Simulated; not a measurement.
# Cost against accuracy in the optics of Li2SiPbS4

Aim: to see which settings the spectrum of Li2SiPbS4 depends on, and what each costs.

Program: an electronic-structure code. Level of theory: DFT, PBE, plane-wave PAW, default files, scalar-relativistic, independent-particle optical response without local fields. Results are calculated unless marked as measured.

**1. Set-up**

Symmetry: I-42m, No. 121, tetragonal system. The conventional cell has a = 6.462 Å, b = 6.462 Å, c = 7.733 Å, α = 90.00°, β = 90.00°, γ = 90.00°. Pb has 8 S at 3.07 to 3.18 Å nearest. Nearest to S lie 1 Si at 2.13 Å and 2 Li at 2.46 Å and 2 Pb at 3.07 to 3.18 Å. Si has 4 S at 2.13 Å nearest. Li has 4 S at 2.46 Å nearest. Farther neighbours and most contacts between anions are not listed.

**2. Spectrum**

With the density converged, the vertical transitions are summed over the zone.

input.yaml

```yaml
crystal:
  lattice:
    - [-3.2309, 3.2309, 3.86665]
    - [3.2309, -3.2309, 3.86665]
    - [3.2309, 3.2309, -3.86665]
  atoms:
    - { symbol: Pb, position: [0.5, 0.5, 0.0] }
    - { symbol: S, position: [0.03401, 0.65219, 0.0] }
    - { symbol: S, position: [0.96599, 0.96599, 0.61818] }
    - { symbol: S, position: [0.65219, 0.03401, 0.0] }
    - { symbol: S, position: [0.34781, 0.34781, 0.38182] }
    - { symbol: Si, position: [0.0, 0.0, 0.0] }
    - { symbol: Li, position: [0.25, 0.75, 0.5] }
    - { symbol: Li, position: [0.75, 0.25, 0.5] }
kpoints:
  mp_grid: { grid: [5, 5, 5] }
scf:
  occupations: { method: fixed }
hamiltonian:
  xc: pbe
  pseudopotentials: { kind: paw }
output:
  optics:
    e_range: [0, 14]
    de: 0.05
    sigma: 0.1
    nscf_kmesh: { grid: [6, 6, 6] }
    bands: { spectra_wanted_up_to: 14 }
```

Launch:

```console
> dft run input.yaml --threads 4 --pin off --max-ram 8192MiB --backend cpu --events-out ev --progress --plain --runs-dir out
```

Numbers of over 12 decimals in the logs are rounded to 6 here.

What it wrote:

```text
[...]
Crystal: 8 atoms, lattice volume = 161.451 Å³
Basis set: ecut = 420 eV, 3117 PW (Γ)
Bands: 32, of which v1, the nominal top of the filled ones, is band 24 counted from 1 (23 counted from 0)
[...]
Space group: I-42m (ITA 121), of the structure as read, at distance tolerance 5.4e-5 Å
k-points: 18 of 125 (time reversal used)
[...]
preconditioner: auto → Resta (q_TF=auto, 2.229 Å⁻¹)  ε∞=3.5  [insulator: Δε(μ)=2.438 eV  Ē_g=12.215 eV  n_scr=26 (ndim 8)  ℏωp=19.4 eV  f_vac=0.005  ε∞_Penn≈3.5]
[...]
SCF 1 converged in 9 iterations: F = -16567.460927 eV  dr2 = 4.30e-12
[...]
SCF converged after 9 iterations
Free energy (F): -16567.460927 eV
[...]
Fermi energy:    5.033206 eV
[...]
(head of the table of spectra)
# eps_inf(xx yy zz) = 7.637246 7.637246 7.738466
# eps_inf_bands = all
# eps_inf_summed_bands(xx yy zz) = 7.581677 7.581677 7.681535
# eps_inf_completed(xx yy zz) = 7.637246 7.637246 7.738466
# k_sum = mesh_cells
# eps2_relative_error = 0.0006
# eps_inf_relative_error = 0.0038
# f_sum_n_eff(xx yy zz) = 34.151969 34.151969 33.954968 of n_electrons = 48.000000
# f_sum_n_eff_momentum_only(xx yy zz) = 38.292071 38.292071 38.171631
# n_bands = 71
# n_bands_set_by = photon_energy
# valid_up_to_ev = 19.928639
# evaluated_top_ev = 66.100000
# all_electron_strengths = true
# band_completion = completed
# lanczos_steps = 7
# wanted_up_to_ev = 14.000000
# change_inside_cells = 0.0001 (estimated)
```

Run time: 59 s. Hardware: 4 threads of Arm Neoverse V2, shared host; peak memory 1.5 GiB; 3.7 min of CPU time.

This step gave:

* electronic dielectric constant ε∞, mean over x, y and z (by symmetry where fewer were run): 7.671
* absorption onset, first axis (α over 10⁴ cm⁻¹, or the direct gap if that lies higher): 2.438 eV
* main peak of Im epsilon, first axis: 3.394 eV
* photocurrent from vertical transitions in a film 500 nm thick on a perfect mirror (two passes), AM1.5G, no front reflection, all carriers collected: 6.984 mA/cm²
* least direct gap on the mesh: 2.438 eV
* bands summed: 71
* spectra valid up to: 19.93 eV
* program's estimate of the k-sum error in Im epsilon: 0.06 %
* electrons in the f-sum: 34.15

The Im ε has structure finer than the step of the table below, so its rows give means over 0.5 eV, whole bins alone (the curve runs from 0 to 14 eV). Peaks (eV: height): E ∥ x or y 3.40: 11.1, 4.15: 9.47, 6.70: 8.68; E ∥ z 3.55: 12.3, 5.45: 8.74.

Table of Im ε by photon energy; means over each step:

```csv
photon energy (eV),E ∥ x or y,E ∥ z
1.5,0,0
2.0,0.0106,0.00312
2.5,3.21,2.53
3.0,7.64,6.69
3.5,9.64,10.7
4.0,8.36,9.78
4.5,6.93,7.16
5.0,6.23,6.87
5.5,5.57,8.14
6.0,6.79,8.02
6.5,7.87,7.52
7.0,7.81,7.55
7.5,6.86,5.37
8.0,4.80,5.09
8.5,4.53,4.84
9.0,4.68,3.46
9.5,4.26,2.99
10.0,3.42,3.07
10.5,2.92,1.94
11.0,2.15,1.54
11.5,1.85,1.44
12.0,1.36,1.29
12.5,1.06,1.24
13.0,0.908,1.18
13.5,0.807,1.05
```

**3. Functional LDA**

Another local or semilocal functional on the same cell shows how much of the result is the choice of functional.

This step: DFT, LDA, plane-wave PAW, default files, scalar-relativistic, independent-particle optical response without local fields.

input.yaml, as its differences from that of step 2:

```diff
@@ -19,3 +19,3 @@
 hamiltonian:
-  xc: pbe
+  xc: lda
   pseudopotentials: { kind: paw }
```

What it wrote:

```text
[...]
Crystal: 8 atoms, lattice volume = 161.451 Å³
Basis set: ecut = 420 eV, 3117 PW (Γ)
Bands: 32, of which v1, the nominal top of the filled ones, is band 24 counted from 1 (23 counted from 0)
[...]
k-points: 18 of 125 (time reversal used)
[...]
SCF 1 converged in 10 iterations: F = -16100.174951 eV  dr2 = 3.15e-13
[...]
SCF converged after 10 iterations
Free energy (F): -16100.174951 eV
[...]
Fermi energy:    4.794250 eV
[...]
(head of the table of spectra)
# eps_inf(xx yy zz) = 8.176849 8.176849 8.314170
# eps_inf_bands = all
# eps_inf_summed_bands(xx yy zz) = 8.120621 8.120621 8.256587
# eps_inf_completed(xx yy zz) = 8.176849 8.176849 8.314170
# k_sum = mesh_cells
# eps2_relative_error = 0.0006
# eps_inf_relative_error = 0.0037
# f_sum_n_eff(xx yy zz) = 34.118809 34.118809 33.922856 of n_electrons = 48.000000
# f_sum_n_eff_momentum_only(xx yy zz) = 38.428770 38.428770 38.311769
# n_bands = 71
# n_bands_set_by = photon_energy
# valid_up_to_ev = 19.746779
# evaluated_top_ev = 64.850000
# all_electron_strengths = true
# band_completion = completed
# lanczos_steps = 8
# wanted_up_to_ev = 14.000000
# change_inside_cells = 0.0001 (estimated)
```

It took 58 s on 4 threads; peak memory 1.5 GiB.

Numbers from this step:

| Quantity | Value |
| --- | --- |
| electronic dielectric constant ε∞, mean over x, y and z (by symmetry where fewer were run) | 8.223 |
| absorption onset, first axis (α over 10⁴ cm⁻¹, or the direct gap if that lies higher) | 2.257 eV |
| main peak of Im epsilon, first axis | 3.228 eV |
| photocurrent from vertical transitions in a film 500 nm thick on a perfect mirror (two passes), AM1.5G, no front reflection, all carriers collected | 9.641 mA/cm² |
| least direct gap on the mesh | 2.257 eV |
| spectra valid up to | 19.75 eV |
| electrons in the f-sum | 34.12 |

The Im ε, E ∥ x or y has structure finer than the step of the table below, so its rows give means over 0.25 eV, whole bins alone (the curve runs from 0 to 14 eV). Peaks (eV: height): base run 3.400: 11.1, 4.150: 9.47, 6.700: 8.68; functional LDA 3.250: 11.6, 4.000: 9.97, 6.500: 8.69.

The runs together, line E ∥ x or y. Im ε, E ∥ x or y against photon energy; means over each step:

```
photon energy (eV)  base run  functional LDA
              1.75         0               0
              2.00    2.7e-4           0.104
              2.25     0.382            2.36
              2.50      3.31            5.60
              2.75      5.85            7.53
              3.00      7.72            9.41
              3.25      9.70            11.2
              3.50      10.1            8.67
              3.75      7.64            8.15
              4.00      8.40            9.48
              4.25      8.54            7.81
              4.50      6.99            6.42
              4.75      5.88            6.36
              5.00      6.34            6.71
              5.25      6.01            5.99
              5.50      5.71            5.77
              5.75      5.33            6.91
              6.00      6.95            8.10
              6.25      7.65            7.64
              6.50      7.69            8.44
              6.75      8.42            8.03
              7.00      7.91            7.52
              7.25      7.18            7.37
              7.50      7.15            6.28
              7.75      5.73            5.18
              8.00      4.68            4.43
              8.25      4.43            4.70
              8.50      4.61            4.37
              8.75      4.40            4.58
              9.00      4.72            4.76
              9.25      4.80            4.50
              9.50      4.21            3.76
              9.75      3.78            3.39
             10.00      3.46            3.16
             10.25      3.03            2.97
             10.50      2.95            2.72
             10.75      2.65            2.45
             11.00      2.07            1.98
             11.25      1.98            1.95
             11.50      1.86            1.77
             11.75      1.63            1.54
             12.00      1.36            1.20
             12.25      1.10            1.12
             12.50      1.09            1.02
             12.75     0.989           0.969
             13.00     0.922           0.821
             13.25     0.792           0.774
             13.50     0.813           0.793
             13.75     0.806           0.769
```

ε∞ goes from 7.67 to 8.22, the least direct gap goes from 2.44 to 2.26 eV, the onset goes from 2.44 to 2.26 eV and the main peak goes from 3.39 to 3.23 eV, at about the same cost.

**4. Functional r2SCAN**

r2SCAN is a meta-GGA; through the kinetic-energy density it tends to open gaps somewhat over a GGA.

This step: DFT, r2SCAN, plane-wave PAW, default files, scalar-relativistic, independent-particle optical response without local fields.

input.yaml, as its differences from that of step 3:

```diff
@@ -19,3 +19,3 @@
 hamiltonian:
-  xc: lda
+  xc: r2scan
   pseudopotentials: { kind: paw }
```

What it wrote:

```text
[...]
Crystal: 8 atoms, lattice volume = 161.451 Å³
Basis set: ecut = 500 eV, 4083 PW (Γ), exchange–correlation on 180×180×180 points (64 copies of the dense FFT grid, shifted against one another)
Bands: 32, of which v1, the nominal top of the filled ones, is band 24 counted from 1 (23 counted from 0)
[...]
k-points: 18 of 125 (time reversal used)
[...]
SCF 1 converged in 9 iterations: F = -16602.194172 eV  dr2 = 5.91e-12
[...]
SCF converged after 9 iterations
Free energy (F): -16602.194172 eV
[...]
Fermi energy:    4.809001 eV
[...]
(head of the table of spectra)
# eps_inf(xx yy zz) = 6.686565 6.686565 6.770452
# eps_inf_bands = all
# eps_inf_summed_bands(xx yy zz) = 6.633352 6.633352 6.716039
# eps_inf_completed(xx yy zz) = 6.686565 6.686565 6.770452
# k_sum = mesh_cells
# eps2_relative_error = 0.0006
# eps_inf_relative_error = 0.0038
# f_sum_n_eff(xx yy zz) = 35.864565 35.864565 35.669780 of n_electrons = 48.000000
# f_sum_n_eff_momentum_only(xx yy zz) = 36.344543 36.344543 36.226729
# n_bands = 71
# n_bands_set_by = photon_energy
# valid_up_to_ev = 21.059250
# evaluated_top_ev = 68.650000
# all_electron_strengths = true
# band_completion = completed
# lanczos_steps = 8
# wanted_up_to_ev = 14.000000
# change_inside_cells = 0.0001 (estimated)
```

Run time: 92 s. Hardware: 4 threads; peak memory 2 GiB; 5.9 min of CPU time.

Numbers from this step:

| Quantity | Value |
| --- | --- |
| electronic dielectric constant ε∞, mean over x, y and z (by symmetry where fewer were run) | 6.715 |
| absorption onset, first axis (α over 10⁴ cm⁻¹, or the direct gap if that lies higher) | 2.821 eV |
| main peak of Im epsilon, first axis | 3.810 eV |
| photocurrent from vertical transitions in a film 500 nm thick on a perfect mirror (two passes), AM1.5G, no front reflection, all carriers collected | 2.950 mA/cm² |
| least direct gap on the mesh | 2.821 eV |
| spectra valid up to | 21.06 eV |
| electrons in the f-sum | 35.86 |

The Im ε, E ∥ x or y has structure finer than the step of the table below, so its rows give means over 0.5 eV, whole bins alone (the curve runs from 0 to 14 eV). Peaks (eV: height): base run 3.40: 11.1, 4.15: 9.47, 6.70: 8.68; functional r2SCAN 3.80: 9.85, 4.55: 8.45, 7.25: 7.95.

The runs together, line E ∥ x or y. Im ε, E ∥ x or y against photon energy; means over each step:

```csv
photon energy (eV),base run,functional r2SCAN
1.5,0,0
2.0,0.0106,0
2.5,3.21,0.135
3.0,7.64,3.85
3.5,9.64,7.38
4.0,8.36,8.09
4.5,6.93,7.58
5.0,6.23,5.92
5.5,5.57,5.59
6.0,6.79,4.98
6.5,7.87,5.95
7.0,7.81,7.31
7.5,6.86,7.43
8.0,4.80,6.68
8.5,4.53,4.78
9.0,4.68,4.34
9.5,4.26,4.44
10.0,3.42,4.37
10.5,2.92,3.66
11.0,2.15,2.95
11.5,1.85,2.33
12.0,1.36,1.88
12.5,1.06,1.54
13.0,0.908,1.12
13.5,0.807,1.00
```

ε∞ goes from 7.67 to 6.71, the least direct gap goes from 2.44 to 2.82 eV, the onset goes from 2.44 to 2.82 eV and the main peak goes from 3.39 to 3.81 eV, at 1.6 times the base run's time.

**5. Static response with local fields, r2SCAN**

Perturbation theory gives the static response with local fields and the functional's kernel, and it needs no empty bands.

This step: DFT, r2SCAN, plane-wave PAW, default files, scalar-relativistic, static field response by perturbation theory with local fields.

input.yaml, as its differences from that of step 4:

```diff
@@ -21,8 +21,2 @@
   pseudopotentials: { kind: paw }
-output:
-  optics:
-    e_range: [0, 14]
-    de: 0.05
-    sigma: 0.1
-    nscf_kmesh: { grid: [6, 6, 6] }
-    bands: { spectra_wanted_up_to: 14 }
+dielectric: {}
```

What it wrote:

```text
[...]
Crystal: 8 atoms, lattice volume = 161.451 Å³
Basis set: ecut = 500 eV, 4083 PW (Γ), exchange–correlation on 180×180×180 points (64 copies of the dense FFT grid, shifted against one another)
Bands: 32, of which v1, the nominal top of the filled ones, is band 24 counted from 1 (23 counted from 0)
[...]
k-points: 63 of 125 (irreducible under 1 space group operation, time reversal used)
[...]
SCF 1 converged in 9 iterations: F = -16602.194172 eV  dr2 = 6.22e-12
[...]
DFPT response loops at Γ: preconditioner auto → none (the input reference at scf.mixing.eps_inf says where Resta's filter doesn't serve); β = 0.50; Broyden in place of MSR1
[...]
Bands: 25, of which v1, the nominal top of the filled ones, is band 24 counted from 1 (23 counted from 0)
k-points: 28 of 216 (time reversal used)
[...]
SCF 1 converged in 4 iterations: F = -16602.134695 eV  dr2 = 1.21e-8
[...]
SCF converged after 9 iterations
Free energy (F): -16602.194172 eV
[...]
Fermi energy:    4.809001 eV
[...]
ε∞ (high-frequency dielectric tensor):
[...]
solved inside a basis spanned on kpoints, on 6×6×6 k-points, its susceptibility summed on 10×10×10: ε∞ is read to err by 2.8e-2, Z* by 3.0e-2 e (field_mesh: kpoints solves on kpoints); Z* is corrected for what the basis lacks
```

Wall time 2.4 min (4 threads); peak memory 3 GiB; 9.1 min of CPU time.

Read-outs, printed or worked out from the files:

| Property | Result |
| --- | --- |
| electronic dielectric constant ε∞, mean over x, y and z (by symmetry where fewer were run) | 6.452 |

ε∞ with local fields:

```
6.39 0.00 0.00
0.00 6.39 0.00
0.00 0.00 6.58
```

Diagonal elements. Born, by row:

```csv
atom,Z*xx (e),Z*yy (e),Z*zz (e)
Pb1,4.122,4.122,4.726
S2,-2.362,-2.362,-2.3
S3,-2.362,-2.362,-2.3
S4,-2.362,-2.362,-2.3
S5,-2.362,-2.362,-2.3
Si6,2.937,2.937,2.887
Li7,1.194,1.194,0.794
Li8,1.194,1.194,0.794
```

The principal values of the ε∞ with local fields are 6.39, 6.39 and 6.58.

[end of part 1 of 2]

[Logs are printed without paths, hosts, clocks, repeated set-up lines and the standing remarks that a program may print on its own settings, such as how far it seeks lower states.]

[Hosts, paths, dates, database ids (printed as entryN), source tags and the programs' standing remarks are cut or masked in the printed files.]
